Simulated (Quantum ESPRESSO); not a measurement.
# Collinear magnetic orders of FeAs (Westerveldite) with Quantum ESPRESSO, part 2 of 2

A self-consistent run ends on one state, which hangs on the start. Several orders of FeAs (Westerveldite) are started in Quantum ESPRESSO and their energies compared.

Quantum ESPRESSO 7.5; PBE; plane waves with GBRV 1.5 PBE potentials, no spin-orbit coupling.

So far, absolute magnetization (μB): step 2 (start 1: ferro ++++) 3.82.

The database entry behind the starting cell differs from later determinations by our own check (old inner coordinates), so it need not match the best structure at ambient conditions.

### 3. Run 2, typed as antiferro ++−−

The input, pw.in:

```
&CONTROL
  calculation = 'scf'
  prefix = 'pwscf'
  outdir = './tmp'
  pseudo_dir = './pseudo'
  disk_io = 'nowf'
/
&SYSTEM
  ibrav = 0
  celldm(1) = 8
  nat = 8
  ntyp = 3
  ecutwfc = 40
  ecutrho = 280
  nbnd = 55
  occupations = 'smearing'
  smearing = 'fd'
  degauss = 0.00367493
  nspin = 2
  starting_magnetization(1) = 0.175
  starting_magnetization(2) = -0.175
  starting_magnetization(3) = 0
/
&ELECTRONS
  conv_thr = 1.6d-08
  electron_maxstep = 150
  mixing_beta = 0.3
/
ATOMIC_SPECIES
Fe1    55.8450 fe_pbe_v1.5.uspp.F.UPF
Fe2    55.8450 fe_pbe_v1.5.uspp.F.UPF
As     74.9216 as_pbe_v1.uspp.F.UPF
CELL_PARAMETERS alat
   1.2847775489799    0.0000000000000    0.0000000000000
   0.0000000000000    0.7967557772953    0.0000000000000
   0.0000000000000    0.0000000000000    1.4239086349055
ATOMIC_POSITIONS crystal
Fe1     0.9900000000    0.7500000000    0.1900000000
Fe1     0.0100000000    0.2500000000    0.8100000000
Fe2     0.5100000000    0.2500000000    0.6900000000
Fe2     0.4900000000    0.7500000000    0.3100000000
As      0.8000000000    0.7500000000    0.5800000000
As      0.2000000000    0.2500000000    0.4200000000
As      0.7000000000    0.2500000000    0.0800000000
As      0.3000000000    0.7500000000    0.9200000000
K_POINTS automatic
6 10 6 0 0 0
```

Launch:

```sh
OMP_NUM_THREADS=1 mpirun -n 4 pw.x -nk 4 -in pw.in > pw.out
```

The program printed:

```text
[banner, memory and clock lines left out]
Program PWSCF v.7.5 starts

     Message from routine setup:
     using ibrav=0 with symmetry is DISCOURAGED, use correct ibrav instead

     bravais-lattice index     =            0
     lattice parameter (alat)  =       8.0000  a.u.
     unit-cell volume          =     746.2859 (a.u.)^3
     number of atoms/cell      =            8
     number of atomic types    =            3
     number of electrons       =        84.00
     number of Kohn-Sham states=           55
     kinetic-energy cutoff     =      40.0000  Ry
     charge density cutoff     =     280.0000  Ry
     scf convergence threshold =      1.6E-08
     mixing beta               =       0.3000
     number of iterations used =            8  plain     mixing
     Exchange-correlation= SLA  PW   PBE  PBE
                           (   1   4   3   4   0   0   0)

     celldm(1)=   8.000000  celldm(2)=   0.000000  celldm(3)=   0.000000
     celldm(4)=   0.000000  celldm(5)=   0.000000  celldm(6)=   0.000000

     crystal axes: (cart. coord. in units of alat)
               a(1) = (   1.284778   0.000000   0.000000 )
               a(2) = (   0.000000   0.796756   0.000000 )
               a(3) = (   0.000000   0.000000   1.423909 )

     reciprocal axes: (cart. coord. in units 2 pi/alat)
               b(1) = (  0.778345  0.000000  0.000000 )
               b(2) = (  0.000000  1.255090  0.000000 )
               b(3) = (  0.000000  0.000000  0.702292 )

     PseudoPot. # 1 for Fe read from file:
     fe_pbe_v1.5.uspp.F.UPF
     Pseudo is Ultrasoft + core correction, Zval = 16.0

     PseudoPot. # 2 for Fe read from file:
     fe_pbe_v1.5.uspp.F.UPF
     Pseudo is Ultrasoft + core correction, Zval = 16.0

     PseudoPot. # 3 for As read from file:
     as_pbe_v1.uspp.F.UPF
     Pseudo is Ultrasoft + core correction, Zval =  5.0

     atomic species   valence    mass     pseudopotential
     Fe1              16.00    55.84500     Fe( 1.00)
     Fe2              16.00    55.84500     Fe( 1.00)
     As                5.00    74.92160     As( 1.00)

     Starting magnetic structure
     atomic species   magnetization
     Fe1             0.175
     Fe2            -0.175
     As              0.000

      4 Sym. Ops., with inversion, found ( 2 have fractional translation)

   Cartesian axes

     site n.     atom                  positions (alat units)
         1        Fe1    tau(   1) = (   1.2719298   0.5975668   0.2705426  )
         2        Fe1    tau(   2) = (   0.0128478   0.1991889   1.1533660  )
         3        Fe2    tau(   3) = (   0.6552365   0.1991889   0.9824970  )
         4        Fe2    tau(   4) = (   0.6295410   0.5975668   0.4414117  )
         5        As     tau(   5) = (   1.0278220   0.5975668   0.8258670  )
         6        As     tau(   6) = (   0.2569555   0.1991889   0.5980416  )
         7        As     tau(   7) = (   0.8993443   0.1991889   0.1139127  )
         8        As     tau(   8) = (   0.3854333   0.5975668   1.3099959  )

     number of k points=   120  Fermi-Dirac smearing, width (Ry)=  0.0037

     Number of k-points >= 100: set verbosity='high' to print them.

     Dense  grid:    59063 G-vectors     FFT dimensions: (  60,  36,  64)

     Smooth grid:    25489 G-vectors     FFT dimensions: (  45,  30,  45)

     Check: negative core charge=   -0.000020
     Generating pointlists ...
     new r_m :   0.2283 (alat units)  1.8268 (a.u.) for type    1
     new r_m :   0.2283 (alat units)  1.8268 (a.u.) for type    2
     new r_m :   0.2283 (alat units)  1.8268 (a.u.) for type    3

     Initial potential from superposition of free atoms

     starting charge      79.9990, renormalised to      84.0000
     Starting wfcs are   68 randomized atomic wfcs

     Self-consistent Calculation

     iteration #  1     ecut=    40.00 Ry     beta= 0.30
     Davidson diagonalization with overlap
     ethr =  1.00E-02,  avg # of iterations =  3.2

     total energy              =   -1161.08278346 Ry
     estimated scf accuracy    <       5.11701651 Ry

     total magnetization       =     0.00 Bohr mag/cell
     absolute magnetization    =     9.18 Bohr mag/cell

     iteration #  2     ecut=    40.00 Ry     beta= 0.30
     Davidson diagonalization with overlap
     ethr =  6.09E-03,  avg # of iterations =  2.3

     total energy              =   -1161.89503082 Ry
     estimated scf accuracy    <       5.62602303 Ry

     total magnetization       =     0.00 Bohr mag/cell
     absolute magnetization    =     5.75 Bohr mag/cell

     [... further iterations left out ...]

     iteration # 17     ecut=    40.00 Ry     beta= 0.30
     Davidson diagonalization with overlap
     ethr =  7.80E-10,  avg # of iterations =  1.2

     total energy              =   -1162.56867262 Ry
     estimated scf accuracy    <       0.00000005 Ry

     total magnetization       =    -0.00 Bohr mag/cell
     absolute magnetization    =     4.99 Bohr mag/cell

     iteration # 18     ecut=    40.00 Ry     beta= 0.30
     Davidson diagonalization with overlap
     ethr =  5.94E-11,  avg # of iterations =  3.2

     Magnetic moment per site  (integrated on atomic sphere of radius R)
     atom   1 (R=0.228)  charge= 14.1988  magn=  1.1251
     atom   2 (R=0.228)  charge= 14.1988  magn=  1.1251
     atom   3 (R=0.228)  charge= 14.1989  magn= -1.1251
     atom   4 (R=0.228)  charge= 14.1989  magn= -1.1251
     atom   5 (R=0.228)  charge=  2.4426  magn=  0.0039
     atom   6 (R=0.228)  charge=  2.4426  magn=  0.0039
     atom   7 (R=0.228)  charge=  2.4426  magn= -0.0039
     atom   8 (R=0.228)  charge=  2.4426  magn= -0.0039

     End of self-consistent calculation

     Number of k-points >= 100: set verbosity='high' to print the bands.

     the Fermi energy is    14.0124 ev

!    total energy              =   -1162.56867271 Ry
     estimated scf accuracy    <          9.9E-09 Ry
     smearing contrib. (-TS)   =      -0.00255520 Ry
     internal energy E=F+TS    =   -1162.56611751 Ry

     The total energy is F=E-TS. E is the sum of the following terms:
     one-electron contribution =    -657.83947780 Ry
     hartree contribution      =     372.45431245 Ry
     xc contribution           =    -243.60329461 Ry
     ewald contribution        =    -633.57765754 Ry

     total magnetization       =    -0.00 Bohr mag/cell
     absolute magnetization    =     5.00 Bohr mag/cell

     convergence has been achieved in  18 iterations
```

It took 3 min on 4 MPI ranks of Intel Xeon 6975P-C (Granite Rapids), shared host; peak memory 1.2 GiB.

Spin moment in the atom's sphere by atom:

```tsv
atom	spin moment in the atom's sphere (μB)
Fe1	1.13
Fe2	1.13
Fe3	-1.13
Fe4	-1.13
As5	0.00
As6	0.00
As7	0.00
As8	0.00
```

Read from the output:

```
smearing term TS       : 0.03477 eV
magnetization          : 0 μB
absolute magnetization : 4.997 μB
final state            : antiferromagnetic
```

Spin density in the ac plane at fractional y = 0.250, with atoms of Fe and As within 0.2 Å of it.

Ten even steps from '0' (-2.1 e/Å³) to '9' (2.2 e/Å³), each cell a mean:
```
554444444444445
655444444444455
975444444444457
865444433444457
554444301444455
444444421444444
444444444444444
444444444444444
444444444444444
444444444444444
444444444444444
444444444444444
444444444444444
444444444444444
444444444444444
444444444444444
```
Columns run along a (5.4 Å), rows up along c (6.0 Å). Atoms in or near the plane, at fractional coordinates: Fe at (0.01, 0.81), Fe at (0.51, 0.69), As at (0.20, 0.42), As at (0.70, 0.08).

Valence density in the ac plane at fractional y = 0.250, with atoms of Fe and As within 0.2 Å of it. It is the smooth field of the valence electrons, not physical close to the nuclei.

Ten steps, logarithmic in the rise over the least value, from '0' (0 e/Å³) to '9' (23 e/Å³), each cell a mean:
```
221000011222222
762110111111236
983111233211149
973112587411148
542112799621124
211112699521111
112222354210001
122122111100000
121312110000000
121312100000000
122122100000000
112211001111100
000000011222110
000000012111211
000000012142221
100000012111221
```
Columns run along a (5.4 Å), rows up along c (6.0 Å). Atoms in or near the plane, at fractional coordinates: Fe at (0.01, 0.81), Fe at (0.51, 0.69), As at (0.20, 0.42), As at (0.70, 0.08).

### 4. Start 3: antiferro +−+−

pw.in, as its differences from that of step 3:

```diff
@@ -38,4 +38,4 @@
 Fe1     0.9900000000    0.7500000000    0.1900000000
-Fe1     0.0100000000    0.2500000000    0.8100000000
-Fe2     0.5100000000    0.2500000000    0.6900000000
+Fe2     0.0100000000    0.2500000000    0.8100000000
+Fe1     0.5100000000    0.2500000000    0.6900000000
 Fe2     0.4900000000    0.7500000000    0.3100000000
```

The program printed:

```text
     [... lines left out ...]
Program PWSCF v.7.5 starts
     [... lines left out ...]
     number of atoms/cell      =            8
     [... lines left out ...]
     number of electrons       =        84.00
     number of Kohn-Sham states=           55
     kinetic-energy cutoff     =      40.0000  Ry
     charge density cutoff     =     280.0000  Ry
     scf convergence threshold =      1.6E-08
     [... lines left out ...]
      4 Sym. Ops. (no inversion) found ( 3 have fractional translation)
     [... lines left out ...]
     number of k points=    96  Fermi-Dirac smearing, width (Ry)=  0.0037
     [... lines left out ...]
     iteration # 18     ecut=    40.00 Ry     beta= 0.30
     [... lines left out ...]
     Magnetic moment per site  (integrated on atomic sphere of radius R)
     atom   1 (R=0.228)  charge= 14.1968  magn=  1.3552
     atom   2 (R=0.228)  charge= 14.1968  magn= -1.3552
     atom   3 (R=0.228)  charge= 14.1968  magn=  1.3552
     atom   4 (R=0.228)  charge= 14.1968  magn= -1.3552
     atom   5 (R=0.228)  charge=  2.4444  magn= -0.0051
     atom   6 (R=0.228)  charge=  2.4444  magn=  0.0051
     atom   7 (R=0.228)  charge=  2.4444  magn= -0.0051
     atom   8 (R=0.228)  charge=  2.4444  magn=  0.0051
     [... lines left out ...]
     the Fermi energy is    13.9212 ev
!    total energy              =   -1162.57326318 Ry
     estimated scf accuracy    <          2.7E-09 Ry
     smearing contrib. (-TS)   =      -0.00190615 Ry
     [... lines left out ...]
     total magnetization       =     0.00 Bohr mag/cell
     absolute magnetization    =     6.03 Bohr mag/cell
     convergence has been achieved in  18 iterations
```

The job ended after 2.6 min (4 MPI ranks; peak memory 0.98 GiB).

Spin moment in the atom's sphere by atom:

```tsv
atom	spin moment in the atom's sphere (μB)
Fe1	1.36
Fe2	-1.36
Fe3	1.36
Fe4	-1.36
As5	-0.01
As6	0.01
As7	-0.01
As8	0.01
```

Numbers from this step:

| Quantity | Value |
| --- | --- |
| smearing term TS | 0.02593 eV |
| magnetization | 0 μB |
| absolute magnetization | 6.026 μB |
| final state | antiferromagnetic |

### 5. Start 4: antiferro +−−+

pw.in, as its differences from that of step 4:

```diff
@@ -39,4 +39,4 @@
 Fe2     0.0100000000    0.2500000000    0.8100000000
-Fe1     0.5100000000    0.2500000000    0.6900000000
-Fe2     0.4900000000    0.7500000000    0.3100000000
+Fe2     0.5100000000    0.2500000000    0.6900000000
+Fe1     0.4900000000    0.7500000000    0.3100000000
 As      0.8000000000    0.7500000000    0.5800000000
```

The program printed:

```text
     [... lines left out ...]
Program PWSCF v.7.5 starts
     [... lines left out ...]
     number of atoms/cell      =            8
     [... lines left out ...]
     number of electrons       =        84.00
     number of Kohn-Sham states=           55
     kinetic-energy cutoff     =      40.0000  Ry
     charge density cutoff     =     280.0000  Ry
     scf convergence threshold =      1.6E-08
     [... lines left out ...]
      4 Sym. Ops. (no inversion) found ( 3 have fractional translation)
     [... lines left out ...]
     number of k points=    96  Fermi-Dirac smearing, width (Ry)=  0.0037
     [... lines left out ...]
     iteration # 18     ecut=    40.00 Ry     beta= 0.30
     [... lines left out ...]
     Magnetic moment per site  (integrated on atomic sphere of radius R)
     atom   1 (R=0.228)  charge= 14.1995  magn=  1.1744
     atom   2 (R=0.228)  charge= 14.1995  magn= -1.1746
     atom   3 (R=0.228)  charge= 14.1995  magn= -1.1746
     atom   4 (R=0.228)  charge= 14.1995  magn=  1.1744
     atom   5 (R=0.228)  charge=  2.4425  magn=  0.0052
     atom   6 (R=0.228)  charge=  2.4425  magn= -0.0052
     atom   7 (R=0.228)  charge=  2.4425  magn= -0.0052
     atom   8 (R=0.228)  charge=  2.4425  magn=  0.0052
     [... lines left out ...]
     the Fermi energy is    13.8991 ev
!    total energy              =   -1162.57013799 Ry
     estimated scf accuracy    <          5.2E-09 Ry
     smearing contrib. (-TS)   =      -0.00244729 Ry
     [... lines left out ...]
     total magnetization       =    -0.00 Bohr mag/cell
     absolute magnetization    =     5.25 Bohr mag/cell
     convergence has been achieved in  18 iterations
```

Elapsed: 2.5 min, on 4 MPI ranks; peak memory 1.1 GiB.

This step gave:

| Property | Result |
| --- | --- |
| smearing term TS | 0.03330 eV |
| magnetization | 0 μB |
| absolute magnetization | 5.25 μB |
| final state | antiferromagnetic |
| largest moment | 1.175 μB |

### 6. Start 5: ferri +++−

pw.in, as its differences from that of step 5:

```diff
@@ -14,3 +14,3 @@
   ecutrho = 280
-  nbnd = 55
+  nbnd = 57
   occupations = 'smearing'
@@ -38,5 +38,5 @@
 Fe1     0.9900000000    0.7500000000    0.1900000000
-Fe2     0.0100000000    0.2500000000    0.8100000000
-Fe2     0.5100000000    0.2500000000    0.6900000000
-Fe1     0.4900000000    0.7500000000    0.3100000000
+Fe1     0.0100000000    0.2500000000    0.8100000000
+Fe1     0.5100000000    0.2500000000    0.6900000000
+Fe2     0.4900000000    0.7500000000    0.3100000000
 As      0.8000000000    0.7500000000    0.5800000000
```

The program printed:

```text
     [... lines left out ...]
Program PWSCF v.7.5 starts
     [... lines left out ...]
     number of atoms/cell      =            8
     [... lines left out ...]
     number of electrons       =        84.00
     number of Kohn-Sham states=           57
     kinetic-energy cutoff     =      40.0000  Ry
     charge density cutoff     =     280.0000  Ry
     scf convergence threshold =      1.6E-08
     [... lines left out ...]
      2 Sym. Ops. (no inversion) found ( 1 have fractional translation)
     [... lines left out ...]
     number of k points=   120  Fermi-Dirac smearing, width (Ry)=  0.0037
     [... lines left out ...]
     iteration # 33     ecut=    40.00 Ry     beta= 0.30
     [... lines left out ...]
     Magnetic moment per site  (integrated on atomic sphere of radius R)
     atom   1 (R=0.228)  charge= 14.1988  magn=  1.0563
     atom   2 (R=0.228)  charge= 14.2030  magn=  0.8203
     atom   3 (R=0.228)  charge= 14.2030  magn=  1.0623
     atom   4 (R=0.228)  charge= 14.1947  magn= -1.4098
     atom   5 (R=0.228)  charge=  2.4412  magn= -0.0238
     atom   6 (R=0.228)  charge=  2.4430  magn= -0.0139
     atom   7 (R=0.228)  charge=  2.4419  magn= -0.0230
     atom   8 (R=0.228)  charge=  2.4406  magn= -0.0228
     [... lines left out ...]
     the Fermi energy is    13.9452 ev
!    total energy              =   -1162.56782696 Ry
     estimated scf accuracy    <       0.00000001 Ry
     smearing contrib. (-TS)   =      -0.00300431 Ry
     [... lines left out ...]
     total magnetization       =     1.40 Bohr mag/cell
     absolute magnetization    =     4.87 Bohr mag/cell
     convergence has been achieved in  33 iterations
```

Wall time 5.3 min (4 MPI ranks); peak memory 1.2 GiB; 21 min of CPU time.

This step gave:

```yaml
smearing_term_ts: 0.04088 eV
magnetization: 1.397 μB
absolute_magnetization: 4.875 μB
final_state: ferrimagnetic
largest_moment: 1.410 μB
```

### 7. Start 6: no spin polarisation

The input, pw.in:

```
&CONTROL
  calculation = 'scf'
  prefix = 'pwscf'
  outdir = './tmp'
  pseudo_dir = './pseudo'
  disk_io = 'nowf'
/
&SYSTEM
  ibrav = 0
  celldm(1) = 8
  nat = 8
  ntyp = 2
  ecutwfc = 40
  ecutrho = 280
  nbnd = 55
  occupations = 'smearing'
  smearing = 'fd'
  degauss = 0.00367493
/
&ELECTRONS
  conv_thr = 1.6d-08
  electron_maxstep = 150
  mixing_beta = 0.3
/
ATOMIC_SPECIES
Fe     55.8450 fe_pbe_v1.5.uspp.F.UPF
As     74.9216 as_pbe_v1.uspp.F.UPF
CELL_PARAMETERS alat
   1.2847775489799    0.0000000000000    0.0000000000000
   0.0000000000000    0.7967557772953    0.0000000000000
   0.0000000000000    0.0000000000000    1.4239086349055
ATOMIC_POSITIONS crystal
Fe      0.9900000000    0.7500000000    0.1900000000
Fe      0.0100000000    0.2500000000    0.8100000000
Fe      0.5100000000    0.2500000000    0.6900000000
Fe      0.4900000000    0.7500000000    0.3100000000
As      0.8000000000    0.7500000000    0.5800000000
As      0.2000000000    0.2500000000    0.4200000000
As      0.7000000000    0.2500000000    0.0800000000
As      0.3000000000    0.7500000000    0.9200000000
K_POINTS automatic
6 10 6 0 0 0
```

The program printed:

```text
     [... lines left out ...]
Program PWSCF v.7.5 starts
     [... lines left out ...]
     number of atoms/cell      =            8
     [... lines left out ...]
     number of electrons       =        84.00
     number of Kohn-Sham states=           55
     kinetic-energy cutoff     =      40.0000  Ry
     charge density cutoff     =     280.0000  Ry
     scf convergence threshold =      1.6E-08
     [... lines left out ...]
      8 Sym. Ops., with inversion, found ( 6 have fractional translation)
     [... lines left out ...]
     number of k points=    96  Fermi-Dirac smearing, width (Ry)=  0.0037
     [... lines left out ...]
     iteration # 11     ecut=    40.00 Ry     beta= 0.30
     [... lines left out ...]
     the Fermi energy is    13.7179 ev
!    total energy              =   -1162.54883037 Ry
     estimated scf accuracy    <          5.4E-09 Ry
     smearing contrib. (-TS)   =      -0.00761009 Ry
     [... lines left out ...]
     convergence has been achieved in  11 iterations
```

Wall time 54 s (4 MPI ranks); peak memory 0.71 GiB; 3.6 min of CPU time.

This step gave:

```yaml
smearing_term_ts: 0.1035 eV
final_state: non-magnetic (no spin polarisation)
```

### 8. Ranking

An order is kept where moments of 0.15 μB or more survive with the typed signs; meshes match where a doubled cell samples the same k points as the first cell.

Ferrimagnetic means that a moment over 0.15 μB on a transition or rare-earth metal, induced ones included, opposes the net moment. Orders:

```tsv
start	final state	typed order kept	energy over the lowest (meV a seeded atom)	largest site moment (μB)	net moment (μB a cell of the first run)	mesh matched	CPU time (s)
ferro ++++	ferromagnetic	yes	39.92	0.8331	3.069	yes	761.2
antiferro ++--	antiferromagnetic	yes	15.61	1.125	0	yes	721.8
antiferro +-+-	antiferromagnetic	yes	0	1.355	0	yes	614.3
antiferro +--+	antiferromagnetic	yes	10.63	1.175	0	yes	592.9
ferri +++-	ferrimagnetic	yes	18.49	1.41	1.397	yes	1266
no spin polarisation	non-magnetic	-	83.11	0	0	yes	216.6
```

### 9. Results

| Quantity | Value |
| --- | --- |
| lowest state found | antiferromagnetic (from antiferro +-+-) |
| largest site moment | 1.36 μB |
| next state with moments | antiferromagnetic, 10.6 meV a seeded atom higher |
| state without moments | 83.1 meV a seeded atom higher |

In words: The smearing terms TS of the orders run from 6.5 to 17 meV a seeded atom, so the differences would change at a smaller width: an order with a larger TS is lowered more by the smearing. This is the lowest of 6 collinear or spinless starts, no proof of the ground state. A computed site moment is spin alone and hangs on the region that is counted: the program's spheres do not touch and miss the tail of the moment. Measured moments hold any orbital part as well, and belong to the order of the sample, which need not be the order of this run.

Comparison with the measured values:

| quantity | measured | in the sphere |
| --- | --- | --- |
| moment (Fe) (μB) | 0.5 | 1.36 (+171.0 %) |

Measured values from arxiv:1012.1391 (2010).

Verdict: The moment is off by +171.0 %. No cell relaxation is part of this session.

[Logs and program files are shortened in this print: banners, set-up blocks, solver, clock and traceback lines can be left out without a mark of their own.]

[Logs are printed without paths, hosts, clocks, repeated set-up lines and the standing remarks that a program may print on its own settings, such as how far it seeks lower states.]

[Hosts, paths, dates, database ids (printed as entryN), source tags and the programs' standing remarks are cut or masked in the printed files.]

[Where a cell is said to come from a database of computed structures, the database is the Materials Project.]
